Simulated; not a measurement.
## V_N (+1) in a 42-atom cell of Si3N4 (P6_3/m)

Aim: the structure, spin and electronic states of V_N in Si3N4 (P6_3/m) with charge +1. The model is a cell of 42 host atoms with 1 N taken out.

Calculated with an electronic-structure code; plane-wave PAW DFT, PBEsol and HSE06; relaxation and single points of a defect supercell at fixed charge in a uniform background.

### Step 1. The structure

The cell holds 41 atoms: 18 Si and 23 N. Cell: a = 7.624 Å, b = 7.624 Å, c = 8.731 Å, α = 90.0°, β = 90.0°, γ = 120.0°. It derives from Si3N4 (space group P6_3/m). Nearest the centre at fractional (0.670, 0.700, 0.417): Si5 at 1.74 Å, Si19 at 1.74 Å, Si17 at 1.74 Å, N22 at 2.78 Å, N27 at 2.82 Å, N14 at 2.82 Å, N9 at 2.82 Å, N23 at 2.82 Å. The cell carries charge +1.

As a file:

```xyz
41
Lattice="7.6245 0.0000 0.0000 -3.8122 6.6030 0.0000 0.0000 0.0000 8.7308" Properties=species:S:1:pos:R:3 pbc="T T T"
Si   -1.3768    5.4544    2.1827
Si    2.2124    1.5348    0.7276
Si    4.0352    3.9196    0.7276
Si   -0.2230    2.6834    2.1827
Si    1.5999    5.0681    2.1827
Si    5.1891    1.1485    0.7276
N     0.0000    4.4020    2.1827
N     3.8122    2.2010    0.7276
N     4.8445    4.4239    2.1827
N    -1.4090    6.4074    0.7276
N     2.4413    4.6195    0.7276
N     1.3710    1.9835    2.1827
N    -1.0323    2.1790    0.7276
N     5.2212    0.1956    2.1827
Si   -1.3768    5.4544    5.0929
Si    2.2124    1.5348    3.6378
Si    4.0352    3.9196    3.6378
Si   -0.2230    2.6834    5.0929
Si    1.5999    5.0681    5.0929
Si    5.1891    1.1485    3.6378
N     0.0000    4.4020    5.0929
N     3.8122    2.2010    3.6378
N     4.8445    4.4239    5.0929
N    -1.4090    6.4074    3.6378
N     1.3710    1.9835    5.0929
N    -1.0323    2.1790    3.6378
N     5.2212    0.1956    5.0929
Si   -1.3768    5.4544    8.0032
Si    2.2124    1.5348    6.5481
Si    4.0352    3.9196    6.5481
Si   -0.2230    2.6834    8.0032
Si    1.5999    5.0681    8.0032
Si    5.1891    1.1485    6.5481
N     0.0000    4.4020    8.0032
N     3.8122    2.2010    6.5481
N     4.8445    4.4239    8.0032
N    -1.4090    6.4074    6.5481
N     2.4413    4.6195    6.5481
N     1.3710    1.9835    8.0032
N    -1.0323    2.1790    6.5481
N     5.2212    0.1956    8.0032
```

The host's dielectric constants go in as inputs: (4.29, 4.29, 4.37) for the electrons alone, (8.29, 8.29, 8.25) with the ions, from a response run on this crystal (DFPT, PBEsol) at that run's own cell.

The cell's shortest repeat is 7.6 Å.

### Step 2. Relaxing the atoms, PBEsol

Each atom starts 0.04 Å or so off its site in a random direction: a symmetric start keeps its symmetry, and would miss off-centre moves and Jahn–Teller distortions. Forces are taken at one point at (¼, ¼, ¼). The cell holds 1 electron fewer than the neutral one, with a uniform background that keeps it neutral on the whole.

File qp1.relax/input.yaml:

```yaml
crystal:
  lattice:
    - [7.62445725, 0.0, 0.0]
    - [-3.81222863, 6.60297367, 0.0]
    - [0.0, 0.0, 2.91025578]
  atoms:
    - { symbol: Si, position: [0.232445, 0.826056, 0.75] }
    - { symbol: Si, position: [0.40639, 0.232445, 0.25] }
    - { symbol: Si, position: [0.826056, 0.59361, 0.25] }
    - { symbol: Si, position: [0.173944, 0.40639, 0.75] }
    - { symbol: Si, position: [0.59361, 0.767555, 0.75] }
    - { symbol: Si, position: [0.767555, 0.173944, 0.25] }
    - { symbol: "N", position: [0.333333, 0.666667, 0.75] }
    - { symbol: "N", position: [0.666667, 0.333333, 0.25] }
    - { symbol: "N", position: [0.970384, 0.669991, 0.75] }
    - { symbol: "N", position: [0.300393, 0.970384, 0.25] }
    - { symbol: "N", position: [0.669991, 0.699607, 0.25] }
    - { symbol: "N", position: [0.330009, 0.300393, 0.75] }
    - { symbol: "N", position: [0.029616, 0.330009, 0.25] }
    - { symbol: "N", position: [0.699607, 0.029616, 0.75] }
  supercell: [1, 1, 3]
  defects: [{ vacancy: 24 }]
total_charge: 1
basis:
  ecutwfc: 420
  xc_grid: 2
hamiltonian:
  xc: pbesol
  pseudopotentials: { kind: paw, paw: { folder: soft_1 }, xc_functional: pbe }
kpoints:
  mp_grid: { grid: [1, 1, 1], shift: [0.25, 0.25, 0.25] }
scf:
  occupations: { method: fixed }
  max_iter: 100
output:
  forces: true
  charged_corrections:
    epsilon: [4.29, 4.29, 4.37]
    static_epsilon: [8.29, 8.29, 8.25]
    defect_position: [0.669991, 0.699607, 0.416667]
relax:
  f_tol: 0.02
  max_steps: 60
  random_displacement: { amplitude: 0.04, seed: 774 }
checkpoint:
  write: "../qp1.relax.run"
  compress: false
  write_wavefunctions: true
  write_every: 100000
```

On the command line:

```bash
$ dft run input.yaml --threads 8 --pin off --max-ram 18841MiB --backend cpu --events-out ev --progress --plain --runs-dir out
```

Numbers of over 12 decimals in the logs are rounded to 6 here.

The log of the run:

```text
[... repeated set-up lines and file paths are left out, and long positions are rounded to six places ...]
Engine: dft, aarch64-unknown-linux-gnu
Pseudopotentials: kind: paw
Pseudopotential: Si, paw, valence charge 4, recommended cutoff 420 eV (normal), soft_1/Si.paw
Pseudopotential: N, paw, valence charge 5, recommended cutoff 420 eV (normal), soft_1/N.paw
Functional definition: PBEsol
  exchange = pbesol_x
  correlation = pbesol_c
Crystal: 41 atoms, lattice volume = 439.543 Å³
Basis set: ecut = 420 eV, 8663 PW (Γ), exchange–correlation on 108×108×120 points (8 copies of the dense FFT grid, shifted against one another)
Bands: 134, of which v1, the nominal top of the filled ones, is band 93 counted from 1 (92 counted from 0)
Symmetry: 1 space group operations
k-points: 1
Non-local potential: Si, projectors of the file, l = 0: 2, l = 1: 2, l = 2: 1
Non-local potential: N, projectors of the file, l = 0: 2, l = 1: 2, l = 2: 1
PAW form: soft (Blöchl's): semilocal exchange-correlation on the pseudo side does not see the compensation charge
PAW frozen core: Si, regenerated for the run's functional, and the local potential with it (the file was generated under x = pbe(κ = 0.804, μ = 0.219515), c = pbe(β = 0.066725))
PAW frozen core: N, regenerated for the run's functional, and the local potential with it (the file was generated under x = pbe(κ = 0.804, μ = 0.219515), c = pbe(β = 0.066725))
PAW one-centre angular grid: Si, 110 points (default); XC on 64 Gauss nodes
PAW one-centre angular grid: N, 110 points (default); XC on 64 Gauss nodes
Initial density: superposition of atomic densities (chi_scale 0.1, normalization cell, long waves kept (reshape's long-wave potential 0.17 eV rms))
Initial wavefunctions: pseudopotential atomic-orbital guess
Functional: x = pbesol(κ = 0.804, μ = 0.123457), c = pbesol(β = 0.046)
SCF iter   1: F=—  HF=-19979.952289 eV  |F-HF|=—  |Δ(HF+E_count)|=         —  Δρ=1.50e-1  dr2=1.07e2  ethr=3.10e-3  ⟨swp⟩=5.0  Hψ=497  notcnv=0  defer=39
preconditioner: auto → Resta (q_TF=auto, 2.364 Å⁻¹)  ε∞=3.6  [insulator: Δε(μ)=3.815 eV  Ē_g=15.113 eV  n_scr=96 (ndim 8)  ℏωp=24.2 eV  f_vac=0.009  ε∞_Penn≈3.6]
SCF iter   2: F=—  HF=-19947.837293 eV  |F-HF|=—  |Δ(HF+E_count)|=    3.21e1  Δρ=4.82e-2  dr2=5.68e0  ethr=3.10e-3  ⟨swp⟩=4.0  Hψ=313  notcnv=0  defer=39
SCF iter   3: F=—  HF=-19946.790313 eV  |F-HF|=—  |Δ(HF+E_count)|=    1.05e0  Δρ=2.41e-2  dr2=1.43e0  ethr=3.06e-3  ⟨swp⟩=1.0  Hψ=97  notcnv=0  defer=39
SCF iter   4: F=—  HF=-19946.569756 eV  |F-HF|=—  |Δ(HF+E_count)|=   2.21e-1  Δρ=3.03e-3  dr2=4.23e-2  ethr=7.70e-4  ⟨swp⟩=3.0  Hψ=192  notcnv=0  defer=39
SCF iter   5: F=—  HF=-19946.572277 eV  |F-HF|=—  |Δ(HF+E_count)|=   2.52e-3  Δρ=1.37e-3  dr2=9.78e-3  ethr=2.27e-5  ⟨swp⟩=3.0  Hψ=186  notcnv=0  defer=39
SCF iter   6: F=—  HF=-19946.576864 eV  |F-HF|=—  |Δ(HF+E_count)|=   4.59e-3  Δρ=4.06e-4  dr2=1.15e-3  ethr=5.26e-6  ⟨swp⟩=2.0  Hψ=192  notcnv=0  defer=39
SCF iter   7: F=—  HF=-19946.577978 eV  |F-HF|=—  |Δ(HF+E_count)|=   1.11e-3  Δρ=2.35e-4  dr2=2.86e-4  ethr=6.19e-7  ⟨swp⟩=2.0  Hψ=185  notcnv=0  defer=39
SCF iter   8: F=—  HF=-19946.578100 eV  |F-HF|=—  |Δ(HF+E_count)|=   1.22e-4  Δρ=7.22e-5  dr2=3.12e-5  ethr=1.54e-7  ⟨swp⟩=2.0  Hψ=185  notcnv=0  defer=39
SCF iter   9: F=-19946.578147 eV  HF=-19946.578145 eV  |F-HF|=1.70e-6  |Δ(HF+E_count)|=   4.59e-5  Δρ=2.26e-5  dr2=2.84e-6  ethr=5.38e-9  ⟨swp⟩=5.0  Hψ=450  notcnv=0
SCF 1 converged in 9 iterations: F = -19946.578147 eV  dr2 = 2.84e-6
  greatest PAW one-centre occupation: 0.795 electrons in one spin orbital (limit 2), on the N atom at site 6 (counted from 0), in its partial waves of l = 0
relax step   1: F+E_penalty+E_count = -19946.57814716 eV  Δ(F+E_penalty+E_count) = +0.000e0 eV  max|allowed force component| = 2.200e0 eV/Å  Δτ_max = 0.0000 Å  (9 SCF iters, dr2 threshold 1.00e-5 eV, accepted)
[... the SCF cycles and remarks between the steps are left out from here to the last step ...]
relax step   2: F+E_penalty+E_count = -19947.20920901 eV  Δ(F+E_penalty+E_count) = -6.311e-1 eV  max|allowed force component| = 1.321e0 eV/Å  Δτ_max = 0.0416 Å  (5 SCF iters, dr2 threshold 1.00e-4 eV, accepted)
relax step   3: F+E_penalty+E_count = -19947.52952639 eV  Δ(F+E_penalty+E_count) = -3.203e-1 eV  max|allowed force component| = 2.789e-1 eV/Å  Δτ_max = 0.0534 Å  (5 SCF iters, dr2 threshold 1.00e-4 eV, accepted)
relax step   4: F+E_penalty+E_count = -19947.54419463 eV  Δ(F+E_penalty+E_count) = -1.467e-2 eV  max|allowed force component| = 8.693e-2 eV/Å  Δτ_max = 0.0312 Å  (5 SCF iters, dr2 threshold 4.86e-6 eV, accepted)
relax step   5: F+E_penalty+E_count = -19947.54494537 eV  Δ(F+E_penalty+E_count) = -7.507e-4 eV  max|allowed force component| = 1.049e-1 eV/Å  Δτ_max = 0.0298 Å  (6 SCF iters, dr2 threshold 4.72e-7 eV, accepted)
relax step   6: F+E_penalty+E_count = -19947.54613868 eV  Δ(F+E_penalty+E_count) = -1.193e-3 eV  max|allowed force component| = 2.287e-2 eV/Å  Δτ_max = 0.0076 Å  (5 SCF iters, dr2 threshold 1.07e-6 eV, accepted)
SCF iter   1: F=—  HF=-19947.546711 eV  |F-HF|=—  |Δ(HF+E_count)|=         —  Δρ=2.46e-4  dr2=2.51e-4  ethr=1.62e-6  ⟨swp⟩=5.0  Hψ=277  notcnv=0  defer=39
SCF iter   2: F=—  HF=-19947.546646 eV  |F-HF|=—  |Δ(HF+E_count)|=   6.44e-5  Δρ=1.27e-4  dr2=6.11e-5  ethr=1.35e-7  ⟨swp⟩=2.0  Hψ=200  notcnv=0  defer=39
SCF iter   3: F=—  HF=-19947.546324 eV  |F-HF|=—  |Δ(HF+E_count)|=   3.22e-4  Δρ=3.52e-5  dr2=4.76e-6  ethr=3.28e-8  ⟨swp⟩=2.0  Hψ=167  notcnv=0  defer=37
SCF iter   4: F=—  HF=-19947.546323 eV  |F-HF|=—  |Δ(HF+E_count)|=   9.88e-7  Δρ=9.66e-6  dr2=3.09e-7  ethr=2.56e-9  ⟨swp⟩=2.0  Hψ=189  notcnv=0  defer=37
SCF iter   5: F=-19947.546323 eV  HF=-19947.546323 eV  |F-HF|=8.51e-10  |Δ(HF+E_count)|=   2.35e-8  Δρ=2.18e-6  dr2=2.32e-8  ethr=5.38e-11  ⟨swp⟩=4.0  Hψ=417  notcnv=0
SCF 7 converged in 5 iterations: F = -19947.546323 eV  dr2 = 2.32e-8
relax step   7: F+E_penalty+E_count = -19947.54632322 eV  Δ(F+E_penalty+E_count) = -1.845e-4 eV  max|allowed force component| = 8.268e-3 eV/Å  Δτ_max = 0.0046 Å  (5 SCF iters, accepted)
NSCF: frozen V_eff on 1 k-points
the band table was solved once a step of the walk had ended and its energy, with any forces and stress, was formed, with the checks that follow a solve (865 applications of the Hamiltonian). They found nothing against the state; [...]
SCF converged after 5 iterations
Free energy (F): -19947.546323 eV
Harris-Foulkes:  -19947.546323 eV  (|F-HF|=8.51e-10)
Internal energy: -19947.546323 eV  (E = F + TS)
E sigma→0 (E₀):  -19947.546323 eV
Fermi energy:    7.516207 eV
--- Per-component energies (eV) ---
  E_band       = 124.633656
  E_kinetic    = 3823.323237
  E_local      = -6085.603735  (includes V_loc(G=0)·N_el)
  E_nonlocal   = 1185.903385
  E_hartree    = 2163.350450
  E_xc         = -2384.078724
  E_vxc        = -2616.126853  (∫ρ·V_xc dr)
  E_paw        = -11805.729711  (= ΣΔE_a)
  E_vpaw       = -509.584167  (= ΣTr[D̂ρ^β])
  E_aug_tail   = 0.020546  (compensation charges beyond the density's cutoff)
  E_ewald      = -6845.946137
  E_core_change = 1.214365  (= ΣΔE_core)
  E_smearing   = -0.000000  (= −TS)
  E_closure    = 0.000000  (closes the sum)
  E_deformation_potential = 16.028714  (in the stress; not in F)
  Σ components = -19947.546323   (vs F -19947.546323, Δ=0.00e0)
--- Forces (eV/Å), atoms counted from 1 ---
  atom   1  Si     0.00344010     0.00007411    -0.00084744
  atom   2  Si    -0.00062282    -0.00021962    -0.00246234
  [... 2 atoms left out ...]
  atom   5  Si    -0.00827211     0.00498746     0.00163400
  [... 1 atom left out ...]
  atom   7  N      0.00141723    -0.00156262     0.00264164
  [... 1 atom left out ...]
  atom   9  N     -0.00058864    -0.00341998     0.00157846
  [... 4 atoms left out ...]
  atom  14  N      0.00171209    -0.00114332    -0.00074023
  [... 2 atoms left out ...]
  atom  17  Si    -0.00317649    -0.00407628     0.00085858
  [... 1 atom left out ...]
  atom  19  Si    -0.00813594     0.00451953    -0.00345027
  [... 1 atom left out ...]
  atom  21  N      0.00102693    -0.00292537    -0.00231430
  atom  22  N      0.00788884     0.00062160     0.00121793
  atom  23  N     -0.00040875    -0.00177275    -0.00065299
  [... 3 atoms left out ...]
  atom  27  N      0.00301940     0.00260084     0.00092453
  [... 14 atoms left out ...]
  max |Σ_I F_I| component: 1.62e-4 eV/Å
--- Charged-cell corrections in eV (Makov–Payne, q = +1.000 e, ε = [8.290, 8.290, 8.250]) ---
  F (periodic)     = -19947.546323  (uncorrected; the corrections below are reported, never added to it)
  E_corr1          = +0.322288  (monopole, q²α_M/2ε̄L, of the cell on which ε is isotropic)
  F Makov-Payne    = -19947.224035  (F + E_corr1; no measured alignment; for a localised charge, not one spread in a band: unchecked)
  no potential alignment in this run, which stands beside a crystal: run the host's input off dft write-host-input, and read the two finished runs by dft place-levels (neither reads a slab, a wire or a sheet, whose cell leaves a vacuum)
--- Band table (eV) ---
  k-point 0: bands = ["-9.6722", "-9.2999", "-9.1296", "-8.9747", [... 126 left out ...] "16.4549", "16.5320", "16.7116", "16.8550"]
--- Relaxed structure (7 steps of the walk, 7 accepted, 0 SCFs on fresh bases) ---
  F+E_penalty+E_count = -19947.54632322 eV   max|allowed force component| = 8.268e-3 eV/Å
  atoms:
    - { symbol: Si, position: [0.235284, 0.830276, 0.249789] }
    - { symbol: Si, position: [0.406947, 0.233528, 0.082895] }
    [... 2 atoms left out ...]
    - { symbol: Si, position: [0.590992, 0.764281, 0.251327] }
    [... 1 atom left out ...]
    - { symbol: N, position: [0.332377, 0.666382, 0.251677] }
    [... 1 atom left out ...]
    - { symbol: N, position: [0.969216, 0.673724, 0.250625] }
    [... 4 atoms left out ...]
    - { symbol: N, position: [0.701803, 0.025595, 0.251838] }
    [... 2 atoms left out ...]
    - { symbol: Si, position: [0.833544, 0.586497, 0.416540] }
    [... 1 atom left out ...]
    - { symbol: Si, position: [0.591259, 0.764137, 0.581496] }
    [... 1 atom left out ...]
    - { symbol: N, position: [0.332533, 0.666329, 0.580760] }
    - { symbol: N, position: [0.663329, 0.333041, 0.416510] }
    - { symbol: N, position: [0.969500, 0.674034, 0.582334] }
    [... 3 atoms left out ...]
    - { symbol: N, position: [0.701808, 0.025623, 0.580748] }
    [... 14 atoms left out ...]
```

Elapsed: 9.6 s, on 8 threads of Arm Neoverse V1, shared host; peak memory 0.67 GiB; 62 s of CPU time.

Relaxation path:

| step | energy less that of the first step (eV) | largest force component (eV/Å) |
| --- | --- | --- |
| 1 | 0.0000 | 2.1996 |
| 2 | -0.6311 | 1.3207 |
| 3 | -0.9514 | 0.2789 |
| 4 | -0.9660 | 0.0869 |
| 5 | -0.9668 | 0.1049 |
| 6 | -0.9680 | 0.0229 |
| 7 | -0.9682 | 0.0083 |

The atoms that moved most (Å, from the sites as typed, ahead of the random displacement, the mean shift of all atoms taken out):

| atom | dx | dy | dz | length |
| --- | --- | --- | --- | --- |
| Si17 | 0.084 | -0.043 | 0.001 | 0.095 |
| N27 | 0.032 | -0.023 | -0.020 | 0.044 |
| N14 | 0.032 | -0.023 | 0.019 | 0.044 |
| N23 | -0.022 | 0.030 | -0.006 | 0.038 |
| N9 | -0.023 | 0.028 | 0.008 | 0.037 |
| N12 | 0.003 | 0.035 | 0.004 | 0.036 |
| N25 | 0.003 | 0.035 | -0.004 | 0.036 |
| N26 | -0.026 | 0.024 | 0.000 | 0.035 |

The largest force component ends at 0.0083 eV/Å, within the tolerance of 0.02 eV/Å. The energy fell by 0.97 eV, counted from the randomly displaced start.

Neighbours of the ideal centre at the end:

| atom | distance (Å) |
| --- | --- |
| Si19 | 1.723 |
| Si5 | 1.728 |
| Si17 | 1.837 |
| N22 | 2.770 |
| N27 | 2.772 |
| N14 | 2.776 |
| N23 | 2.791 |
| N9 | 2.792 |
| N21 | 2.843 |
| N7 | 2.848 |

### Step 3. Single point

The energy is taken again at the zone centre alone, on the same structure.

The sampling is now the zone centre alone.

File qp1.gamma/input.yaml:

```yaml
crystal:
  checkpoint: "../qp1.relax.run"
  host: checkpoint
total_charge: 1
basis:
  ecutwfc: 420
  xc_grid: 2
hamiltonian:
  xc: pbesol
  pseudopotentials: { kind: paw, paw: { folder: soft_1 }, xc_functional: pbe }
kpoints:
  mp_grid: { grid: [1, 1, 1] }
scf:
  occupations: { method: fixed }
  max_iter: 100
output:
  forces: true
  charged_corrections:
    epsilon: [4.29, 4.29, 4.37]
    static_epsilon: [8.29, 8.29, 8.25]
    defect_position: [0.669991, 0.699607, 0.416667]
  eigenvalues: true
checkpoint:
  read: "../qp1.relax.run"
  write: "../qp1.gamma.run"
  compress: false
  write_wavefunctions: false
  write_every: 100000
```

The log of the run:

```text
[...]
crystal.checkpoint: the structure is that of <dir>, a `relax` run, at its step 7: its result, under pbesol at a charge of 1 e; 41 atoms read, 0 with a starting moment; crystal.structure_sha256 for this input is
[...]
Crystal: 41 atoms, lattice volume = 439.543 Å³
Basis set: ecut = 420 eV, 8663 PW (Γ), exchange–correlation on 108×108×120 points (8 copies of the dense FFT grid, shifted against one another)
Bands: 134, of which v1, the nominal top of the filled ones, is band 93 counted from 1 (92 counted from 0)
Symmetry: 1 space group operations
[...]
k-points: 1
[...]
iter 1 solved again at ethr=3.90e-5 eV; its pass at ethr=3.10e-3 eV (dr2=7.26e-2 eV) is discarded
[...]
SCF iter   9: F=-19946.433889 eV  HF=-19946.433889 eV  |F-HF|=4.83e-9  |Δ(HF+E_count)|=   2.95e-9  Δρ=1.04e-6  dr2=4.95e-9  ethr=5.38e-11  ⟨swp⟩=6.0  Hψ=472  notcnv=0
SCF 1 converged in 9 iterations: F = -19946.433889 eV  dr2 = 4.95e-9
[...]
SCF converged after 9 iterations
Free energy (F): -19946.433889 eV
[...]
Internal energy: -19946.433889 eV  (E = F + TS)
E sigma→0 (E₀):  -19946.433889 eV
Fermi energy:    7.742720 eV
[...]
--- Forces (eV/Å), atoms counted from 1 ---
  atom   1  Si    -0.30061409    -0.11184022    -0.03866025
  atom   2  Si    -0.13139096    -0.02074433    -0.03134441
  [... 2 atoms left out ...]
  atom   5  Si     0.08808690    -0.07748532    -0.12986065
  [... 1 atom left out ...]
  atom   7  N     -0.11171876     0.01517888     0.17133173
  [... 1 atom left out ...]
  atom   9  N      0.13856360     0.11397272     0.01601459
  [... 4 atoms left out ...]
  atom  14  N     -0.03983624     0.34582044     0.41300089
  [... 2 atoms left out ...]
  atom  17  Si     0.04340541     0.04844874    -0.00939333
  [... 1 atom left out ...]
  atom  19  Si     0.05481038    -0.05376238     0.10777349
  [... 1 atom left out ...]
  atom  21  N     -0.11070033     0.02638330    -0.15665979
  atom  22  N      0.01855087     0.07260521    -0.00528984
  atom  23  N      0.13597795     0.10062050    -0.04166369
  [... 3 atoms left out ...]
  atom  27  N     -0.03237185     0.31674418    -0.37649760
  [... 14 atoms left out ...]
  max |Σ_I F_I| component: 8.77e-6 eV/Å
[...]
F Makov-Payne    = n/a  (the rows are of the electrons' constant alone; dft place-levels tells what screens the charge)
[...]
--- Band table (eV) ---
[...]
```

Elapsed: 1.7 s, on 8 threads; peak memory 0.51 GiB.

Under PBEsol at the zone centre alone the largest force component on this structure is 0.41 eV/Å, so it isn't at rest in these settings. Filled and empty levels lie 2.88 eV apart.

(Part 1 of 2 ends here.)

[Logs are printed without paths, hosts, clocks, repeated set-up lines and the standing remarks that a program may print on its own settings, such as how far it seeks lower states.]

[Hosts, paths, dates, database ids (printed as entryN), source tags and the programs' standing remarks are cut or masked in the printed files.]

[A defect's name tells the site on which it was built; relaxed atoms can leave that site.]

[For some hosts the program warned that the k-mesh of the response run may be too coarse for force constants and the static dielectric constant; such warnings are not shown here.]
